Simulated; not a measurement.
## GaN (Fm-3m): phonons and vibrational spectra

Task: relax GaN (Fm-3m), then find its harmonic phonons.

Calculated with an electronic-structure code; DFT LDA, scalar-relativistic, plane waves, PAW.

This is a report of a sequence of runs, with most program output left out.

## (1) The structure

The structure is cubic, space group Fm-3m (No. 225). The conventional cell has a = 4.270 Å, b = 4.270 Å, c = 4.270 Å, α = 90.00°, β = 90.00°, γ = 90.00°. Nearest to Ga lie 6 N at 2.14 Å. Nearest to N lie 6 Ga at 2.14 Å. Farther neighbours and most contacts between anions are not listed.

## (2) Coarse relaxation

The start is far from rest, so a relaxation with loose tolerances brings it close first.

input.yaml reads:

```yaml
crystal:
  lattice:
    - [0.0, 2.135235, 2.135235]
    - [2.135235, 0.0, 2.135235]
    - [2.135235, 2.135235, 0.0]
  atoms:
    - { symbol: Ga, position: [0.0, 0.0, 0.0] }
    - { symbol: "N", position: [0.5, 0.5, 0.5] }
kpoints:
  mp_grid: { grid: [8, 8, 8] }
hamiltonian:
  xc: lda
scf:
  occupations: { method: gaussian, width: 0.1 }
output:
  forces: true
  stress: true
  eigenvalues: true
relax:
  adjacent_minimum: "off"
  f_tol: 0.05
  max_steps: 80
  cell: { stress_tol: 0.5 }
```

Started as:

```console
$ dft run input.yaml --threads 4 --pin off --max-ram 7168MiB --backend cpu --events-out ev --progress --plain --runs-dir out
```

Elapsed: 2.6 s, on 4 threads of Arm Neoverse N1, shared host; peak memory 0.28 GiB; 7.1 s of CPU time.

Relaxation path:

```
step  energy less that of the first step (eV)  largest force component (eV/Å)  pressure (GPa)  volume (Å³)
   1                                   0.0000                          0.0000          -13.63        19.47
   2                                  -0.0508                          0.0000           -5.01        18.68
   3                                  -0.0589                          0.0000            0.66        18.25
   4                                  -0.0588                          0.0000            0.01        18.29
  5*                                  -0.0545                          0.0000           -0.33        18.29
```

Relaxation steps marked * repeat the geometry before them on a plane-wave basis chosen anew for their cell, so energy and pressure can jump there.

The run keeps the 48 symmetry operations that it works with, so distortions that break them were not tested.

```
conventional cell, symmetrised  before  after  change
                         a (Å)   4.270  4.183  -2.1 %
                         b (Å)   4.270  4.183  -2.1 %
                         c (Å)   4.270  4.183  -2.1 %
              volume (Å³/atom)    9.74   9.15  -6.0 %
```

The relaxed structure:

```
Ga N
1.0
     0.00000    2.09130    2.09130
     2.09130    0.00000    2.09130
     2.09130    2.09130    0.00000
Ga N
1 1
Direct
  0.00000 0.00000 0.00000
  0.50000 0.50000 0.50000
```

This step gave:

```yaml
pressure: -0.3281 GPa
volume_per_atom: 9.146 Å³
gap_on_the_k_mesh: 0.6109 eV
direct_gap_on_mesh: 3.206 eV
```

In this step the volume went from 9.74 to 9.15 Å³/atom.

## (3) Bringing the structure to rest, k-mesh 12×12×12

The cell and atoms are relaxed, since residual forces and stress would shift the frequencies.

input.yaml reads:

```yaml
crystal:
  lattice:
    - [0.0, 2.0912994728, 2.0912994728]
    - [2.0912994728, 0.0, 2.0912994728]
    - [2.0912994728, 2.0912994728, 0.0]
  atoms:
    - { symbol: Ga, position: [0.0, 0.0, 0.0] }
    - { symbol: "N", position: [0.5, 0.5, 0.5] }
kpoints:
  mp_grid: { grid: [12, 12, 12] }
hamiltonian:
  xc: lda
scf:
  occupations: { method: gaussian, width: 0.02 }
output:
  forces: true
  stress: true
  eigenvalues: true
relax:
  adjacent_minimum: "off"
  f_tol: 0.005
  max_steps: 80
  cell: { stress_tol: 0.05 }
```

It took 3.2 s on 4 threads; peak memory 0.3 GiB; 9.8 s of CPU time.

Little changed from the start: no atom moved by 0.005 Å and no cell edge by 0.1 %.

Numbers from this step:

| Quantity | Value |
| --- | --- |
| pressure | -0.008615 GPa |
| gap on the k-mesh | 0.5987 eV |
| volume per atom | 9.136 Å³ |
| direct gap on mesh | 3.222 eV |

In this step the volume went from 9.15 to 9.14 Å³/atom.

## (4) Bringing the structure to rest, k-mesh 14×14×14

The relaxation is repeated from its end, on the mesh and smearing that suit the cell and gap now reached.

input.yaml, the sections that differ from step 3:

```yaml
crystal:
  lattice:
    - [0.0, 2.0905020241, 2.0905020241]
    - [2.0905020241, 0.0, 2.0905020241]
    - [2.0905020241, 2.0905020241, 0.0]
  atoms:
    - { symbol: Ga, position: [0.0, 0.0, 0.0] }
    - { symbol: "N", position: [0.5, 0.5, 0.5] }
kpoints:
  mp_grid: { grid: [14, 14, 14] }
# hamiltonian, scf, output, relax: as in step 3
```

Elapsed: 2.4 s, on 4 threads; peak memory 0.31 GiB; 7.4 s of CPU time.

Little changed from the start: no atom moved by 0.005 Å and no cell edge by 0.1 %.

Numbers from this step:

| Property | Result |
| --- | --- |
| pressure | -0.004680 GPa |
| gap on the k-mesh | 0.6011 eV |

In this step the volume went from 9.14 to 9.14 Å³/atom.

## (5) Tight relaxation

Phonons need a cell at rest on their own settings, so the relaxation is repeated with tight tolerances on forces and stress, using the mesh and the filling of the phonon run that follows.

input.yaml, the sections that differ from step 4:

```yaml
kpoints:
  mp_grid: { grid: [16, 16, 16] }
scf:
  occupations: { method: fixed }
relax:
  adjacent_minimum: "off"
  f_tol: 0.001
  max_steps: 60
  cell: { stress_tol: 0.01 }
# crystal, hamiltonian, output: as in step 4
```

It took 2.8 s on 4 threads; peak memory 0.32 GiB.

Little changed from the start: no atom moved by 0.005 Å and no cell edge by 0.1 %.

Numbers from this step:

```yaml
pressure: -0.004280 GPa
gap_on_the_k_mesh: 0.5994 eV
```

The forces vanish by symmetry and the pressure is -0.004 GPa, within the tolerances set. The cell now holds 9.14 Å³/atom.

## (6) Linear response at the zone centre

The zone centre comes first: it holds the modes that light can see, as far as symmetry allows. The response to a homogeneous field gives the Born charges and the dielectric tensor.

input.yaml, the sections that differ from step 5:

```yaml
output:
  eigenvalues: true
phonons:
  method: dfpt
  dielectric: true
  rigid_motions: translations
# crystal, kpoints, hamiltonian, scf: as in step 5
# relax: removed
```

The job ended after 33 s (4 threads; peak memory 0.59 GiB; 97 s of CPU time).

Numbers from this step:

* sum-rule residual before enforcement: 7.93e-5 eV/Å²
* miss of the charge sum rule: 2.67e-5 e
* point group: m-3m
* highest optical mode at the zone centre (no LO-TO term): 256.1 cm⁻¹
* lowest optical zone-centre mode: 256.1 cm⁻¹
* mean high-frequency dielectric constant: 7.933
* largest Born charge (third of the trace): 3.549 e
* mean static dielectric constant: 52.26
* top of the zone-centre spectrum with the field: 657.4 cm⁻¹

Without the LO-TO term. Patterns of degenerate modes are one choice out of their space. The modes at Γ (shares of kinetic energy by element, %):

| mode | frequency (cm⁻¹) | symmetry | Ga % | N % |
| --- | --- | --- | --- | --- |
| 1 | 0.0 | acoustic | 83 | 17 |
| 2 | 0.0 | acoustic | 83 | 17 |
| 3 | 0.0 | acoustic | 83 | 17 |
| 4 | 256.1 | T1u | 17 | 83 |
| 5 | 256.1 | T1u | 17 | 83 |
| 6 | 256.1 | T1u | 17 | 83 |

Displacements in mode 6 (256.1 cm⁻¹), the largest set to 1:
```
Ga1  0.00 -0.07 -0.20
N2   0.00  0.35  1.00
```

Optical modes at the zone centre, without and with the macroscopic field of the longitudinal modes; each column is sorted by frequency, so a row need not hold one and the same mode. Modes with and without the field, by row:

| rank among optical modes | no field (cm⁻¹) | q along (1, 0, 0) (cm⁻¹) |
| --- | --- | --- |
| 1 | 256.1 | 256.1 |
| 2 | 256.1 | 256.1 |
| 3 | 256.1 | 657.4 |

Born charge (rows field, columns displacement) (e), principal values of the symmetric part by kind of site:

| atom | atoms with these values | low | middle | high | mean |
| --- | --- | --- | --- | --- | --- |
| Ga1 | 1 | 3.55 | 3.55 | 3.55 | 3.55 |
| N2 | 1 | -3.55 | -3.55 | -3.55 | -3.55 |

In full for N2:

```
-3.55  0.00  0.00
 0.00 -3.55  0.00
 0.00  0.00 -3.55
```

High-frequency dielectric tensor:

```
7.93 0.00 0.00
0.00 7.93 0.00
0.00 0.00 7.93
```

Static dielectric tensor (ions relaxed, fixed cell):

```
52.26  0.00  0.00
 0.00 52.26  0.00
 0.00  0.00 52.26
```

Transverse modes. Lines of the infrared spectrum (strongest = 100):

```csv
position (cm⁻¹),label,relative intensity
256,T1u,100
```

Before it was imposed, the acoustic sum rule was missed by 7.9e-5 eV/Å² and the charge sum rule by 2.7e-5 e. Small misses are needed for a sound result but don't prove that mesh and cutoff are converged. The lowest optical mode is real, 256 cm⁻¹.

## (7) The dispersion

Stability and thermal properties need the whole zone. Linear response on a 4×4×4 q mesh gives force constants as far as a supercell of that size would, and the tensors from the zone-centre run are typed in so that the long-range dipole term is interpolated apart.

input.yaml, the sections that differ from step 6:

```yaml
phonons:
  method: dfpt
  qmesh: [4, 4, 4]
  temperatures: { t_max: 1000, t_step: 50 }
  qpath:
    path:
      - [[0.0, 0.0, 0.0], [0.5, 0.0, 0.5], [0.625, 0.25, 0.625]]
      - [[0.375, 0.375, 0.75], [0.0, 0.0, 0.0], [0.5, 0.5, 0.5], [0.5, 0.25, 0.75], [0.5, 0.0, 0.5]]
    npoints: 10
  non_analytic_term:
    high_frequency_dielectric_tensor: [[7.933, 0.0, 0.0], [0.0, 7.933, 0.0], [0.0, 0.0, 7.933]]
    born_effective_charges:
      - { species: Ga, tensor: [[3.549, 0.0, 0.0], [0.0, 3.549, 0.0], [0.0, 0.0, 3.549]] }
      - { species: "N", tensor: [[-3.549, 0.0, 0.0], [0.0, -3.549, 0.0], [0.0, 0.0, -3.549]] }
    source: "zone-centre run at this cell"
# crystal, kpoints, hamiltonian, scf, output: as in step 6
```

Wall time 5.8 min (4 threads); peak memory 2.8 GiB; 22 min of CPU time.

This step gave:

```yaml
sum_rule_residual_before_enforcement: 1.09e-5 eV/Å²
lowest_frequency_on_the_path: 0 cm⁻¹
highest_frequency_on_the_path_or_at_a_solved_wavevector: 659.2 cm⁻¹
mean_frequency: 328.1 cm⁻¹
debye_temperature_second_moment: 683 K
logarithmic_mean_frequency: 288 cm⁻¹
lowest_mode_on_the_q_mesh_acoustic_modes_at_gamma_apart: 118.0 cm⁻¹
zero_point_energy_per_atom: 61.03 meV
heat_capacity_at_300_k: 19.95 J/(mol atoms K)
vibrational_entropy_at_300_k: 19.73 J/(mol atoms K)
```

Frequencies (cm⁻¹) solved at each irreducible wavevector; negative means imaginary. Frequencies by wavevector, by row:

```csv
q in reciprocal lattice units,star,mode 1,mode 2,mode 3,mode 4,mode 5,mode 6
0 0 0,1,0,0,0,256.1,256.1,256.1
0 0 0.25,8,118,118,259.7,259.7,266.1,658.4
0 0 -0.5,4,155.5,155.5,194.8,194.8,378.7,647.1
0 0.25 0.25,6,136.8,136.8,227.4,374.1,374.1,623.1
0 0.25 -0.5,24,162.2,193.9,279.1,358.1,464.5,610.8
0 0.25 -0.25,12,148.7,190.4,234.7,291.4,484.9,622.6
0 -0.5 -0.5,3,166.6,166.6,257.5,430,430,587.7
0.25 -0.5 -0.25,6,212.2,222.3,222.3,490,536.2,536.2
```

Interpolated from a 4×4×4 q mesh, with the LO-TO term (at Γ the limit along the path; where Γ stands inside the path, tables give the limit on arrival). The phonon branches at the labelled points (cm⁻¹):

```csv
point,branch 1,branch 2,branch 3,branch 4,branch 5,branch 6
Γ,0,0,0,256,256,657
halfway,137,137,227,374,374,623
X,167,167,258,430,430,588
halfway,169,191,253,416,475,584
U,173,238,239,371,554,571
jump to K,173,238,239,371,554,571
halfway,121,167,225,269,408,635
Γ,0,0,0,256,256,657
halfway,118,118,260,260,266,658
L,156,156,195,195,379,647
halfway,168,191,300,320,452,625
W,212,222,222,490,536,536
halfway,188,192,248,460,466,579
X,167,167,258,430,430,588
```

Tetrahedra on a 28×28×28 mesh, mean over bins of 10 cm-1. Interpolated from a 4×4×4 q mesh. The phonon density of states by wavenumber; read off at these points:

wavenumber (cm⁻¹), phonon density of states (1/cm⁻¹/cell) and a bar:
```
        5     0.0000 
       35     0.0001 
       65     0.0007 #
       95     0.0024 ##
      135     0.0119 ##########
      165     0.0342 ##############################
      195     0.0152 #############
      225     0.0097 #########
      255     0.0263 #######################
      285     0.0135 ############
      315     0.0125 ###########
      355     0.0073 ######
      375     0.0094 ########
      385     0.0076 #######
      415     0.0083 #######
      445     0.0067 ######
      475     0.0055 #####
      505     0.0047 ####
      535     0.0031 ###
      575     0.0048 ####
      605     0.0103 #########
      635     0.0156 ##############
      665     0.0000
```

The partial phonon density of states has structure finer than the step of the table below, so its rows give means over 25 cm⁻¹, whole bins alone (the curve runs from -10 to 689 cm⁻¹). Peaks (cm⁻¹: height): Ga 165.8: 0.0333, 258.2: 0.0175; N 262.6: 0.00876, 324.1: 0.00738, 425.2: 0.00886, 473.6: 0.00648, 636.2: 0.0148.

Phonopy on the run's constants, 21x21x21 mesh, Gaussian sigma 5.0 cm-1. Interpolated from a 4×4×4 q mesh. Partial phonon density of states against wavenumber; means over each step; values in 1/cm⁻¹/cell:

```csv
wavenumber (cm⁻¹),Ga,N
25,7.3e-5,1.2e-5
50,3.6e-4,6.1e-5
75,9.7e-4,1.2e-4
100,0.00282,2.4e-4
125,0.00791,3.6e-4
150,0.0233,4.0e-4
175,0.0273,2.2e-4
200,0.0136,9.7e-4
225,0.00647,0.00435
250,0.0127,0.00600
275,0.0106,0.00648
300,0.00681,0.00581
325,0.00216,0.00624
350,0.00114,0.00583
375,0.00173,0.00662
400,3.4e-4,0.00750
425,1.7e-4,0.00816
450,1.1e-4,0.00653
475,5.3e-5,0.00539
500,2.4e-5,0.00476
525,9.3e-6,0.00377
550,0,0.00190
575,8.5e-6,0.00524
600,7.9e-5,0.00997
625,4.4e-4,0.0137
650,6.7e-4,0.00917
675,2.3e-5,1.6e-4
```

Second derivatives of the energy by pair, one row for each kind of neighbour of each atom listed. Each entry sums the pair over the periodic images of the supercell that the q mesh stands for, and in a polar crystal it holds the long-range dipole part too. Force constants by pair, by row:

```
atom  neighbour  distance (Å)  third of the trace (eV/Å²)  along the pair's line (eV/Å²)
 Ga1     itself             0                       12.38                              –
 Ga1          N         2.091                      -1.085                        -0.8837
 Ga1         Ga         2.956                     -0.2199                         -3.111
 Ga1          N         3.621                     -0.0385                         0.7548
 Ga1         Ga         4.181                     -0.5945                          -1.54
 Ga1          N         4.675                      0.0882                         0.6018
 Ga1         Ga         5.121                     -0.0481                        -0.3904
 Ga1         Ga         5.913                      0.0685                        -0.4707
 Ga1          N         6.272                      0.0863                         0.1293
  N2     itself             0                       11.34                              –
  N2         Ga         2.091                      -1.085                        -0.8837
  N2          N         2.956                     -0.4416                         -2.775
  N2         Ga         3.621                     -0.0385                         0.7548
  N2          N         4.181                      0.1491                        -0.1686
  N2         Ga         4.675                      0.0882                         0.6018
  N2          N         5.121                     -0.0539                        -0.2952
  N2          N         5.913                     -0.3527                         -1.084
  N2         Ga         6.272                      0.0609                         0.2366
```

(Part 1 of 2 ends here.)

[Logs are printed without paths, hosts, clocks, repeated set-up lines and the standing remarks that a program may print on its own settings, such as how far it seeks lower states.]

[Hosts, paths, dates, database ids (printed as entryN), source tags and the programs' standing remarks are cut or masked in the printed files.]
